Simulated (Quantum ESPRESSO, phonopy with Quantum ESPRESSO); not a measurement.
## Phonon transport in SiC (F-43m) with pw.x and phono3py

Wanted: κ(T) of SiC with its sensitivity to mesh, solver and scattering.

What experiment has found for this phase:
- thermal conductivity 360 W/m/K near room temperature (given in “Combining the AFLOW GIBBS and Elastic Libraries to efficiently and robustly screen thermo-mechanical properties of solids”, 2017, arXiv:1611.05714)

Calculated with Quantum ESPRESSO 7.5; DFT PBE, scalar-relativistic, plane waves, GBRV ultrasoft pseudopotentials.

The experiments to compare with:

For SiC, 3C (beta, cubic zinc blende) (literature average; scatter up to 0.2), “Infrared properties of SiC particles” (1999, arxiv:astro-ph/9903031) quotes earlier work: ε∞ (high-frequency dielectric constant) 6.49 [average of published experimental values; polytype label garbled in the row, 3C inferred …].

“Non-Destructive Mechanical Characterization of Sic Fibers by Raman Spectroscopy” (2007, arxiv:cond-mat/0701342) reports for SiC, beta-SiC (3C, zinc blende), by micro-Raman backscattering, 514.5 nm (near-stoichiometric polycrystalline SiC fibers (Hi-S, SA, Sylramic; C/Si below 1.1), cross sections, 300 K): Raman mode (TO at Gamma (degenerate TO1/TO2), approximate peak position) about 796 cm⁻¹ [polymer-derived SiC fibers with excess carbon and stacking disorder; satellite line near …].

For SiC, 3C (zinc blende) (high-purity CVD 3C-SiC wafer, 292 K), “Optical properties of silicon carbide for astrophysical applications I. New laboratory infrared reflectance spectra and optical constants” (2008, arxiv:0803.1210) gives, by FTIR reflectance, classical dispersion analysis: infrared mode (TO at Gamma) about 797.5 cm⁻¹ [TO position from reflectance band and dispersion fit; imperfect surface polish].

This is a report of a sequence of runs, with most program output left out.

### 1. Starting point

Symmetry: F-43m, No. 216, cubic system. The conventional cell has a = 4.358 Å, b = 4.358 Å, c = 4.358 Å, α = 90.00°, β = 90.00°, γ = 90.00°. Nearest to Si lie 4 C at 1.89 Å. C has 4 Si at 1.89 Å nearest. Farther neighbours are not listed.

### 2. A first coarse run

A cheap single point shows whether the cell is a metal or an insulator and how far it is from rest; that sets the k-mesh and the occupations of what follows.

The input, probe.in:

```
 &control
    calculation='scf',
    prefix='x',
    outdir='./tmp',
    pseudo_dir='./pseudo',
    tprnfor=.true.,
    tstress=.true.,
    verbosity='high',
 /
 &system
    ibrav=0,
    nat=2,
    ntyp=2,
    ecutwfc=45.0,
    ecutrho=270.0,
    occupations='smearing',
    smearing='gaussian',
    degauss=0.01,
 /
 &electrons
    conv_thr=1.0d-07,
    mixing_beta=0.7,
    electron_maxstep=100,
 /
ATOMIC_SPECIES
 Si     28.0850  Si.upf
 C      12.0110  C.upf
CELL_PARAMETERS angstrom
     0.000000000    2.179000000    2.179000000
     2.179000000    0.000000000    2.179000000
     2.179000000    2.179000000    0.000000000
ATOMIC_POSITIONS crystal
 Si     0.000000000   0.000000000   0.000000000
 C      0.250000000   0.250000000   0.250000000
K_POINTS automatic
 8 8 8 0 0 0
```

Command:

```
> OMP_NUM_THREADS=1 mpirun -n 8 pw.x -nk 8 -in probe.in > probe.out
```

Run time: 1.2 s. Hardware: 8 MPI ranks of Arm Neoverse V2, shared host.

This step gave:

| Property | Result |
| --- | --- |
| volume per atom | 10.35 Å³ |
| pressure | 3.041 GPa |
| gap on the k-mesh | 1.369 eV |

The start is under 3.0 GPa at this level and looks like an insulator or semiconductor on this mesh.

### 3. Finding the static equilibrium

Phonons are second derivatives about a minimum, so cell and atoms are relaxed first, inside the symmetry of the start.

The input, relax.in:

```
 &control
    calculation='vc-relax',
    prefix='x',
    outdir='./tmp',
    pseudo_dir='./pseudo',
    tprnfor=.true.,
    tstress=.true.,
    forc_conv_thr=2.0d-05,
    etot_conv_thr=1.0d-07,
    nstep=40,
 /
 &system
    ibrav=0,
    nat=2,
    ntyp=2,
    ecutwfc=45.0,
    ecutrho=270.0,
    occupations='fixed',
    nbnd=6,
 /
 &electrons
    conv_thr=1.0d-11,
    mixing_beta=0.7,
    electron_maxstep=100,
 /
 &ions
 /
 &cell
    press_conv_thr=0.1,
 /
ATOMIC_SPECIES
 Si     28.0850  Si.upf
 C      12.0110  C.upf
CELL_PARAMETERS angstrom
     0.000000000    2.179000000    2.179000000
     2.179000000    0.000000000    2.179000000
     2.179000000    2.179000000    0.000000000
ATOMIC_POSITIONS crystal
 Si     0.000000000   0.000000000   0.000000000
 C      0.250000000   0.250000000   0.250000000
K_POINTS automatic
 10 10 10 0 0 0
```

Command:

```
> OMP_NUM_THREADS=1 mpirun -n 8 pw.x -nk 8 -in relax.in > relax.out
```

The job ended after 4.1 s (8 MPI ranks).

Relaxation path:

```tsv
step	energy less that of the first step (eV)	largest force (eV/Å)	volume (Å³)
1	0.0000	0.0000	20.69
2	-0.0026	0.0000	21.01
3	-0.0027	0.0000	20.98
4	-0.0027	0.0000	20.98
5	-0.0029	0.0000	20.98
```

```tsv
conventional cell, symmetrised	before	after	change
a (Å)	4.358	4.378	+0.5 %
b (Å)	4.358	4.378	+0.5 %
c (Å)	4.358	4.378	+0.5 %
volume (Å³/atom)	10.35	10.49	+1.4 %
```

Final coordinates:

```
CELL_PARAMETERS angstrom
0.00000 2.18904 2.18904
2.18904 0.00000 2.18904
2.18904 2.18904 0.00000
ATOMIC_POSITIONS crystal
Si 0.00000 0.00000 0.00000
C 0.25000 0.25000 0.25000
```

This step gave:

```
volume per atom   : 10.49 Å³
pressure          : 0.007000 GPa
gap on the k-mesh : 1.382 eV
```

After the last step pw.x solved the final cell once more on a basis chosen for it, which moves the energy without moving the atoms.

### 4. Ground state at this cell

A tight ground state at this cell gives the energy of this member; its pressure is the stress at this cutoff, which can carry an offset from the finite basis.

The input, scf.in:

```
 &control
    calculation='scf',
    prefix='x',
    outdir='./tmp',
    pseudo_dir='./pseudo',
    tprnfor=.true.,
    tstress=.true.,
 /
 &system
    ibrav=0,
    nat=2,
    ntyp=2,
    ecutwfc=45.0,
    ecutrho=270.0,
    occupations='fixed',
    nbnd=6,
 /
 &electrons
    conv_thr=1.0d-12,
    mixing_beta=0.7,
    electron_maxstep=100,
 /
ATOMIC_SPECIES
 Si     28.0850  Si.upf
 C      12.0110  C.upf
CELL_PARAMETERS angstrom
     0.000000000    2.189000000    2.189000000
     2.189000000    0.000000000    2.189000000
     2.189000000    2.189000000    0.000000000
ATOMIC_POSITIONS crystal
 Si     0.000000000   0.000000000   0.000000000
 C      0.250000000   0.250000000   0.250000000
K_POINTS automatic
 12 12 12 0 0 0
```

Command:

```
> OMP_NUM_THREADS=1 mpirun -n 8 pw.x -nk 8 -in scf.in > scf.out
```

It took 1.9 s on 8 MPI ranks.

Numbers from this step:

* pressure: 0.017 GPa

On a basis chosen for the relaxed cell the pressure is 0.017 GPa, small enough for phonons.

### 5. Born charges and dielectric tensor

In a polar crystal the Born charges and ε∞ give the long-range dipole term that a finite supercell misses. They are those of this k-mesh and were not tested on a denser one; where the gap is small they converge slowly, and the LO modes with them.

The input, ph.in:

```
phonons
 &inputph
    prefix='x',
    outdir='./tmp',
    fildyn='x.dyn',
    tr2_ph=1.0d-18,
    epsil=.true.,
 /
0.000000000 0.000000000 0.000000000
```

scf.in is that of step 4.

Command:

```
> OMP_NUM_THREADS=1 mpirun -n 8 ph.x -nk 8 -in ph.in > ph.out
```

The job ended after 13 s (8 MPI ranks; 1.7 min of CPU time).

This step gave:

* Γ frequencies: 2.61, 2.61, 2.61, 776.4, 776.4, 776.4 cm⁻¹ (negative: imaginary)
* Γ symmetry: T_2 G_15 P_4 I+R, T_2 G_15 P_4 I+R, T_2 G_15 P_4 I+R, T_2 G_15 P_4 I+R, T_2 G_15 P_4 I+R, T_2 G_15 P_4 I+R

ε∞:

```
6.99 0.00 0.00
0.00 6.99 0.00
0.00 0.00 6.99
```

Born charge (rows field, columns displacement), before the sum rule (e), principal values of the symmetric part by kind of site:

```tsv
atom	atoms with these values	low	middle	high	mean
Si1	1	2.71	2.71	2.71	2.71
C2	1	-2.71	-2.71	-2.71	-2.71
```

In full for Si1:

```
2.71 0.00 0.00
0.00 2.71 0.00
0.00 0.00 2.71
```

The Born charges sum to zero within 0.0021 e; the rest is removed before use. Acoustic frequencies in this log differ from zero by the error of the sum rule, which ph.x does not impose.

### 6. A displaced supercell

One atom (for the harmonic constants) or a pair of atoms (for the cubic ones) is moved by a few hundredths of an ångström; the forces on all atoms give a column of force constants. The threshold is tight because the forces are small.

System of this step: SiC. The cell holds 54 atoms: 27 Si and 27 C. Its edges and angles: a = 9.287 Å, b = 9.287 Å, c = 9.287 Å, α = 60.0°, β = 60.0°, γ = 60.0°. It derives from SiC, repeated 3×3×3.

The input, disp-00001.in:

```
 &control
    calculation='scf',
    prefix='x',
    outdir='./tmp',
    pseudo_dir='./pseudo',
    tprnfor=.true.,
    disk_io='none',
 /
 &system
    ibrav=0,
    nat=54,
    ntyp=2,
    ecutwfc=45.0,
    ecutrho=270.0,
    occupations='fixed',
    nbnd=110,
 /
 &electrons
    conv_thr=1.0d-11,
    mixing_beta=0.7,
    electron_maxstep=100,
 /
ATOMIC_SPECIES
 Si     28.0850  Si.upf
 C      12.0110  C.upf
CELL_PARAMETERS angstrom
     0.000000000    6.567000000    6.567000000
     6.567000000    0.000000000    6.567000000
     6.567000000    6.567000000    0.000000000
ATOMIC_POSITIONS crystal
 Si     0.002153515   0.000000000   0.000000000
 Si     0.333333333   0.000000000   0.000000000
 Si     0.666666667   0.000000000   0.000000000
 Si     0.000000000   0.333333333   0.000000000
 Si     0.333333333   0.333333333   0.000000000
 Si     0.666666667   0.333333333   0.000000000
 Si     0.000000000   0.666666667   0.000000000
 Si     0.333333333   0.666666667   0.000000000
[... 42 atom lines left out ...]
 C      0.750000000   0.416666667   0.750000000
 C      0.083333333   0.750000000   0.750000000
 C      0.416666667   0.750000000   0.750000000
 C      0.750000000   0.750000000   0.750000000
K_POINTS automatic
 3 3 3 0 0 0
```

Command:

```
> OMP_NUM_THREADS=1 mpirun -n 4 pw.x -nk 4 -in disp-00001.in > disp-00001.out
```

Wall time 8.5 min (4 MPI ranks).

This step gave:

| Item | Value |
| --- | --- |
| gap on the k-mesh | 1.520 eV |

At this level the gap is 1.52 eV on the k-mesh of the self-consistent run, which can miss the band edges.

### 7. Harmonic phonons by phonopy

This step: DFT PBE, scalar-relativistic, plane waves, GBRV ultrasoft pseudopotentials (phonopy with Quantum ESPRESSO 4.10.0 / 7.5).

The job ended after 8.8 min (8 threads; 69 min of CPU time).

This step gave:

| Item | Value |
| --- | --- |
| point group | -43m |
| highest frequency | 946.5 cm⁻¹ |
| Debye temperature from the second moment | 1157 K |
| lowest frequency on the path | 0 cm⁻¹ |
| zero-point energy | 0.2164 eV/cell |
| Γ frequencies | 0, 0, 0, 776.6, 776.6, 776.6 cm⁻¹ (negative: imaginary) |

Phonopy, LO-TO term from ph.x's tensors. The phonon branches at the labelled points (cm⁻¹):

```tsv
point	branch 1	branch 2	branch 3	branch 4	branch 5	branch 6
Γ	0	0	0	777	777	946
halfway	266	266	394	758	758	896
X	365	365	613	747	747	828
halfway	362	388	596	744	746	829
U	349	436	556	740	741	835
jump to K	349	436	556	740	741	835
halfway	215	308	419	756	771	873
Γ	0	0	0	777	777	946
halfway	188	188	399	763	763	897
L	266	266	595	748	748	824
halfway	319	386	554	744	746	831
W	389	433	540	732	752	831
halfway	377	393	582	740	750	829
X	365	365	613	747	747	828
```

The modes has structure finer than the step of the table below, so its rows give means over 25 cm⁻¹, whole bins alone (the curve runs from -10 to 983 cm⁻¹). Peaks (cm⁻¹: height): C 745.6: 0.0547, 833.0: 0.0285; Si 358.4: 0.0107, 539.5: 0.0121, 751.8: 0.0129, 839.2: 0.00227.

Phonopy on the run's constants, 21x21x21 mesh, Gaussian sigma 7.1 cm⁻¹. Modes against wavenumber; means over each step; values in 1/cm⁻¹/cell:

```tsv
wavenumber (cm⁻¹)	C	Si
25	8.8e-6	2.2e-5
50	3.7e-5	8.7e-5
75	1.0e-4	2.4e-4
100	1.4e-4	3.2e-4
125	2.7e-4	6.5e-4
150	3.8e-4	9.4e-4
175	5.2e-4	0.00130
200	7.6e-4	0.00198
225	1.0e-3	0.00274
250	0.00151	0.00441
275	0.00213	0.00675
300	0.00226	0.00785
325	0.00225	0.00891
350	0.00220	0.0105
375	0.00156	0.00862
400	0.00111	0.00609
425	0.00103	0.00607
450	6.4e-4	0.00322
475	5.2e-4	0.00209
500	6.3e-4	0.00334
525	7.4e-4	0.00774
550	5.6e-4	0.00982
575	1.8e-4	0.00440
600	3.3e-5	0.00128
625	3.8e-7	7.4e-5
650	0	0
675	0	0
700	4.4e-6	0
725	0.00750	0.00117
750	0.0450	0.0104
775	0.0118	0.00390
800	2.4e-4	4.6e-5
825	0.0149	0.00109
850	0.0125	0.00155
875	0.00377	0.00102
900	0.00223	7.9e-4
925	0.00122	4.9e-4
950	2.3e-4	9.8e-5
```

Harmonic. Thermo, by row:

```tsv
T (K)	F_vib (meV/atom)	S (J/mol-atom/K)	C_V (J/mol-atom/K)
0	108.2	0	0
50	108.2	0.085	0.293
100	108	0.817	2.353
150	107.2	2.33	5.372
200	105.5	4.305	8.486
250	102.7	6.512	11.35
300	98.74	8.802	13.77
350	93.59	11.08	15.73
400	87.27	13.29	17.3
450	79.84	15.4	18.53
500	71.33	17.4	19.52
550	61.82	19.3	20.31
600	51.35	21.1	20.94
650	39.97	22.79	21.46
700	27.74	24.4	21.89
750	14.7	25.92	22.25
800	0.89	27.37	22.55
850	-13.66	28.74	22.8
900	-28.89	30.05	23.02
950	-44.79	31.3	23.2
1000	-61.33	32.5	23.36
```

No LO-TO term. Modes at Γ, with each element's share of the kinetic energy:

```tsv
mode	frequency (cm⁻¹)	symmetry	Si %	C %
1	0.0	T2	70	30
2	0.0	T2	70	30
3	0.0	T2	70	30
4	776.6	T2	30	70
5	776.6	T2	30	70
6	776.6	T2	30	70
```

Displacements in mode 4 (776.6 cm⁻¹), the largest set to 1:
```
Si1 -0.43  0.00  0.00
C2   1.00  0.00  0.00
```

No mode is imaginary beyond numerical noise along the path.

The time given is that of the 2 pw.x runs on displaced cells behind this step.

### 8. What came out

```yaml
kappa_at_300_k: not obtained
```

The third-order batch did not finish on sound settings.

Calculation against experiment:

| quantity | measured | PBE GBRV ultrasoft, Quantum ESPRESSO |
| --- | --- | --- |
| ε∞ (mean of the tensor) | 6.49 | 6.99 (+7.7 %) |
| Raman mode, TO at Gamma (degenerate … (cm⁻¹) | 796 | 776 (-2.5 %) |
| infrared mode, TO at Gamma (cm⁻¹) | 797.5 | 776 (-2.6 %) |

Measured values from arxiv:astro-ph/9903031 (1999), arxiv:cond-mat/0701342 (2007) and arxiv:0803.1210 (2008).

Verdict: The ε∞ is off by +7.7 %: fair agreement. The Raman mode is off by -2.5 %: good agreement. The infrared mode is off by -2.6 %: good agreement. The grades are ours: good and fair within 7 and 18 % for the ε∞, 3 and 7 % for the Raman mode and 3 and 7 % for the infrared mode. For Raman mode and infrared mode the calculation has a static lattice, without zero-point motion or thermal expansion (measured at up to 300 K).

[Logs are printed without paths, hosts, clocks, repeated set-up lines and the standing remarks that a program may print on its own settings, such as how far it seeks lower states.]

[Hosts, paths, dates, database ids (printed as entryN), source tags and the programs' standing remarks are cut or masked in the printed files.]

[A step with changed settings may run another functional than the one named; its input shows which.]

[Of the runs on displaced cells, only some may be shown.]
